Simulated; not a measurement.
# F_O (+1) in a 96-atom cell of HfO2 (P2_1/c)

One charge state (+1) of a substitutional impurity in HfO2 (P2_1/c), run in a cell of 96 host atoms with 1 O taken out and 1 F put in.

Calculated with an electronic-structure code; plane-wave PAW DFT, r2SCAN; relaxation and single points of a defect supercell at fixed charge in a uniform background.

**1. The structure**

The cell holds 96 atoms: 32 Hf, 63 O and 1 F. Its edges and angles: a = 10.229 Å, b = 10.363 Å, c = 10.593 Å, α = 90.0°, β = 99.5°, γ = 90.0°. It derives from HfO2 (space group P2_1/c). Nearest the centre at fractional (0.535, 0.583, 0.422): F84 at 0.00 Å, Hf73 at 2.04 Å, Hf2 at 2.05 Å, Hf88 at 2.14 Å, O91 at 2.53 Å, O22 at 2.57 Å, O81 at 2.79 Å, O93 at 2.79 Å. The cell carries charge +1.

Screening for the image-charge correction: ε∞ = principal values (4.68, 5.06, 5.10), ε0 = principal values (15.30, 19.46, 21.76), computed on the host (DFPT, PBEsol, on the r2SCAN cell), and a cell off the functional's own equilibrium shifts the ionic part.

The cell's shortest repeat is 10.2 Å.

**2. Relaxing the atoms, r2SCAN**

Each atom starts 0.05 Å or so off its site in a random direction. Forces are taken at one point at (¼, ¼, ¼). The cell holds 1 electron fewer than the neutral one, with a uniform background that keeps it neutral on the whole.

qp1.relax/input.yaml

```yaml
crystal:
  lattice:
    - [5.11472524, 0.0, 0.00439096]
    - [0.0, 5.18131434, 0.0]
    - [-0.8752188, 0.0, 5.22383757]
  atoms:
    - { symbol: Hf, position: [0.27617734, 0.45817284, 0.70826142] }
    - { symbol: Hf, position: [0.72382266, 0.95817284, 0.79173858] }
    - { symbol: Hf, position: [0.72382266, 0.54182716, 0.29173858] }
    - { symbol: Hf, position: [0.27617734, 0.04182716, 0.20826142] }
    - { symbol: O, position: [0.44799697, 0.74237157, 0.97842192] }
    - { symbol: O, position: [0.55200303, 0.24237157, 0.52157808] }
    - { symbol: O, position: [0.55200303, 0.25762843, 0.02157808] }
    - { symbol: O, position: [0.44799697, 0.75762843, 0.47842192] }
    - { symbol: O, position: [0.06994267, 0.33347536, 0.34426322] }
    - { symbol: O, position: [0.93005733, 0.83347536, 0.15573678] }
    - { symbol: O, position: [0.93005733, 0.66652464, 0.65573678] }
    - { symbol: O, position: [0.06994267, 0.16652464, 0.84426322] }
  supercell: [2, 2, 2]
  defects: [{ substitution: { at: 83, symbol: F } }]
total_charge: 1
basis:
  ecutwfc: 500
  xc_grid: 2
hamiltonian:
  xc: r2scan
  pseudopotentials: { kind: paw, paw: { folder: soft_1 } }
kpoints:
  mp_grid: { grid: [1, 1, 1], shift: [0.25, 0.25, 0.25] }
scf:
  occupations: { method: fixed }
  max_iter: 80
output:
  forces: true
  charged_corrections:
    epsilon: [[5.04, 0.0, 0.14], [0.0, 5.06, 0.0], [0.14, 0.0, 4.74]]
    static_epsilon: [[21.35, 0.0, 1.58], [0.0, 19.46, 0.0], [1.58, 0.0, 15.71]]
relax:
  f_tol: 0.02
  max_steps: 80
  random_displacement: { amplitude: 0.05, seed: 3102 }
checkpoint:
  write: "../qp1.relax.run"
  compress: false
  write_wavefunctions: true
  write_every: 100000
```

Launch:

```bash
> dft run input.yaml --threads 32 --pin off --max-ram 56524MiB --backend cuda --events-out ev --progress --plain --runs-dir out --max-vram 78GiB
```

Output:

```text
Engine: dft, aarch64-unknown-linux-gnu
[...]
Pseudopotential: Hf, paw, valence charge 26, recommended cutoff 500 eV (meta_gga), soft_1/Hf.paw
Pseudopotential: O, paw, valence charge 6, recommended cutoff 500 eV (meta_gga), soft_1/O.paw
Pseudopotential: F, paw, valence charge 7, recommended cutoff 500 eV (meta_gga), soft_1/F.paw
Functional definition: r2SCAN
[...]
Crystal: 96 atoms, lattice volume = 1107.655 Å³
Basis set: ecut = 500 eV, 28081 PW (Γ), exchange–correlation on 150×160×160 points (8 copies of the dense FFT grid, shifted against one another)
Bands: 730, of which v1, the nominal top of the filled ones, is band 608 counted from 1 (607 counted from 0)
[...]
k-points: 1
[...]
SCF 1 converged in 11 iterations: F = -540322.846410 eV  dr2 = 1.60e-6
[...]
relax step   1: F+E_penalty+E_count = -540322.84640970 eV  Δ(F+E_penalty+E_count) = +0.000e0 eV  max|allowed force component| = 4.134e0 eV/Å  Δτ_max = 0.0000 Å  (11 SCF iters, dr2 threshold 1.00e-5 eV [...]
[...]
SCF iter   2: F=—  HF=-540324.598773 eV  |F-HF|=—  |Δ(HF+E_count)|=    3.97e0  Δρ=1.06e-2  dr2=5.55e-1  dr2_τ=6.28e-2  ethr=2.56e-4  ⟨swp⟩=3.0  Hψ=1228  notcnv=0  defer=120
[...]
SCF iter   7: F=-540324.552862 eV  HF=-540324.552862 eV  |F-HF|=7.44e-7  |Δ(HF+E_count)|=   7.92e-5  Δρ=8.35e-5  dr2=8.28e-5  dr2_τ=8.60e-6  ethr=8.22e-9  ⟨swp⟩=3.0  Hψ=2596  notcnv=0
SCF 2 converged in 7 iterations: F = -540324.552862 eV  dr2 = 8.28e-5
[...]
relax step   5: F+E_penalty+E_count = -540325.59521090 eV  Δ(F+E_penalty+E_count) = -1.204e-3 eV  max|allowed force component| = 1.895e-2 eV/Å  Δτ_max = 0.0066 Å  (7 SCF iters, accepted)
[...]
SCF 6 converged in 2 iterations: F = -540325.595211 eV  dr2 = 2.00e-8
[...]
SCF converged after 2 iterations
[...]
```

Elapsed: 10 s, on 1 × NVIDIA GB200 with 32 threads of Arm Neoverse V2, shared host; peak memory 2.7 GiB.

Relaxation path:

```csv
step,energy less that of the first step (eV),largest force component (eV/Å)
1,0.0000,4.1340
2,-1.7065,1.5147
3,-2.7248,0.2364
4,-2.7476,0.0689
5,-2.7488,0.0189
```

The atoms that moved most (Å, from the sites as typed, ahead of the random displacement, the mean shift of all atoms taken out):

```csv
atom,dx,dy,dz,length
Hf2,-0.122,-0.063,-0.016,0.138
Hf73,0.076,0.098,-0.052,0.134
O91,-0.106,0.010,-0.030,0.111
Hf88,0.028,-0.048,0.071,0.090
F84,-0.048,0.011,-0.041,0.064
O81,-0.006,-0.029,0.042,0.052
O11,0.003,0.049,-0.012,0.051
O22,0.005,0.017,-0.046,0.049
```

The largest force component ends at 0.0189 eV/Å, within the tolerance of 0.02 eV/Å. The energy fell by 2.75 eV, counted from the randomly displaced start.

Neighbours of F84 at the end:

```csv
atom,distance (Å)
Hf2,2.151
Hf73,2.181
Hf88,2.283
O91,2.486
O22,2.542
O81,2.703
O35,2.751
O11,2.771
O93,2.774
```

**3. Single point on the relaxed structure**

The relaxed structure is kept and the sampling changed to a 2×2×2 shifted mesh. This run also reports how far each state near the gap is spread.

The sampling is now a 2×2×2 shifted mesh.

qp1.point/input.yaml

```yaml
crystal:
  checkpoint: "../qp1.relax.run"
  host: checkpoint
total_charge: 1
basis:
  ecutwfc: 500
  xc_grid: 2
hamiltonian:
  xc: r2scan
  pseudopotentials: { kind: paw, paw: { folder: soft_1 } }
kpoints:
  mp_grid: { grid: [2, 2, 2], shift: [0.5, 0.5, 0.5] }
scf:
  occupations: { method: fermi_dirac, width: 0.01 }
  max_iter: 80
output:
  forces: true
  eigenvalues: true
  charged_corrections:
    epsilon: [[5.04, 0.0, 0.14], [0.0, 5.06, 0.0], [0.14, 0.0, 4.74]]
    static_epsilon: [[21.35, 0.0, 1.58], [0.0, 19.46, 0.0], [1.58, 0.0, 15.71]]
    defect_position: [0.534971, 0.583262, 0.422132]
  eigenstates: { localisation: true }
  populations: true
  band_densities: [{ bands: [v1, v1] }, { bands: [c1, c1] }]
  write_density: true
  write_potential: true
  volumetric_format: npy
checkpoint:
  read: "../qp1.relax.run"
  write: "../qp1.point.run"
  compress: false
  write_wavefunctions: false
  write_every: 100000
```

Output:

```text
crystal.checkpoint: the structure is that of <dir>, a `relax` run, at its step 5: its result, under r2scan at a charge of 1 e; 96 atoms read, 0 with a starting moment; crystal.structure_sha256 for thi [...]
[...]
Crystal: 96 atoms, lattice volume = 1107.655 Å³
Basis set: ecut = 500 eV, 28081 PW (Γ), exchange–correlation on 150×160×160 points (8 copies of the dense FFT grid, shifted against one another)
Bands: 730, of which v1, the nominal top of the filled ones, is band 608 counted from 1 (607 counted from 0)
[...]
SCF iter   2: F=—  HF=-540325.587627 eV  |F-HF|=—  |Δ(HF+E_count)|=   6.56e-3  Δρ=1.79e-5  dr2=1.94e-6  dr2_τ=1.32e-7  ethr=6.62e-10  ⟨swp⟩=2.0  Hψ=3676  notcnv=0
[...]
SCF iter   4: F=-540325.587627 eV  HF=-540325.587627 eV  |F-HF|=6.52e-9  |Δ(HF+E_count)|=   2.44e-9  Δρ=1.70e-6  dr2=2.13e-8  dr2_τ=1.83e-9  ethr=8.22e-12  ⟨swp⟩=10.0  Hψ=27720  notcnv=0
SCF 1 converged in 4 iterations: F = -540325.587627 eV  dr2 = 2.13e-8
[...]
SCF converged after 4 iterations
Free energy (F): -540325.587627 eV
[...]
--- Löwdin populations: 96 sites ---
[...]
spilling = 0.002672 (of n_electrons = 1216.000000)
--- Band densities, each state counted as filled ---
[...]
```

Wall time 5.8 s (1 × NVIDIA GB200 with 32 threads); peak memory 4 GiB.

In the SCF lines HF is the Harris–Foulkes energy and dr2 the Hartree energy of the density residual, in eV; the loop may stop once dr2 is under the threshold and the program's other checks hold. Hψ counts applications of the Hamiltonian.

Under r2SCAN at a 2×2×2 shifted mesh the largest force component on this structure is 0.02 eV/Å.

From eigenstates.tsv, first k-point; energies on the run's zero. The participation number counts the atoms that a state is spread over, of 96; bands count from 0.

```csv
spin,band,energy (eV),occupation,participation,largest share on,share
both,602,12.126,2.00,40.6,O10,0.06
both,603,12.155,2.00,43.1,O57,0.05
both,604,12.223,2.00,60.8,O34,0.03
both,605,12.267,2.00,36.9,O33,0.04
both,606,12.436,2.00,19.5,O47,0.08
both,607,12.497,2.00,21.7,O24,0.06
both,608,17.357,0.00,56.5,Hf2,0.04
both,609,17.438,0.00,61.8,Hf61,0.03
both,610,17.552,0.00,67.8,Hf73,0.03
both,611,17.696,0.00,52.0,Hf73,0.06
both,612,17.732,0.00,52.0,Hf2,0.07
```

Under r2SCAN at the first k-point of a 2×2×2 shifted mesh, the highest filled state is spread over 22 of 96 atoms, and the lowest empty one, 4.86 eV above it, is spread over 57 of 96 atoms.

From the caveats of place-levels on the r2SCAN run of this state at a 2×2×2 shifted mesh, each cut to its opening words:

- charge +1: it parts from the run at its places by a charge that spreads by about 4.6 Å along one vector (1.7 Å or more is wide), by its potential at epsilon [[5.04, 0, [...]

**4. Outcome**

```yaml
charge: +1
total_moment: none, the run has no spin polarisation
energy_gained_in_the_first_finished_relaxation_of_this_state_as_set_up: 2.75 eV, from the randomly displaced start
largest_displacement_from_the_ideal_sites: 0.14 Å
neighbours_of_f84: Hf 2.15, Hf 2.18, Hf 2.28, O 2.49, O 2.54, O 2.70, O 2.75 Å
move_of_f84_off_its_site: 0.06 Å
highest_filled_state_at_the_first_k_point: spread over 22 of 96 atoms
lowest_empty_state_at_the_first_k_point: 4.86 eV above it, spread over 57 of 96 atoms
```

What this shows: At charge +1 the cell relaxes by 2.75 eV from its start (a figure that depends in part on that start) in its first finished relaxation; after the last one (r2SCAN) atoms stand up to 0.14 Å from the ideal sites; at the first k-point the highest filled state is spread over 22 of 96 atoms and the lowest empty one lies 4.86 eV above it. place-levels (r2SCAN) holds charge +1 at 0 μB, and puts (+1/0) at 4.61 eV above the valence top, with a gap of 4.60 eV. The energy fell by 2.749 eV from the randomly displaced start; against the sites as typed, Hf2 ends farthest off, by 0.14 Å, once the mean shift is taken out. Against a neutral run at the same places, place-levels reads the difference in charge as wide (4.64 Å where it is widest against the cell, wide from 1.75 Å); the carrier so read can be that of either run. What this leaves open: r2SCAN makes the gap too small and tends to spread out bound carriers; spin–orbit coupling, which can matter with heavy atoms, is left out.

[Logs are printed without paths, hosts, clocks, repeated set-up lines and the standing remarks that a program may print on its own settings, such as how far it seeks lower states.]

[Hosts, paths, dates, database ids (printed as entryN), source tags and the programs' standing remarks are cut or masked in the printed files.]

[A defect's name tells the site on which it was built; relaxed atoms can leave that site.]

[For some hosts the program warned that the k-mesh of the response run may be too coarse for force constants and the static dielectric constant; such warnings are not shown here.]
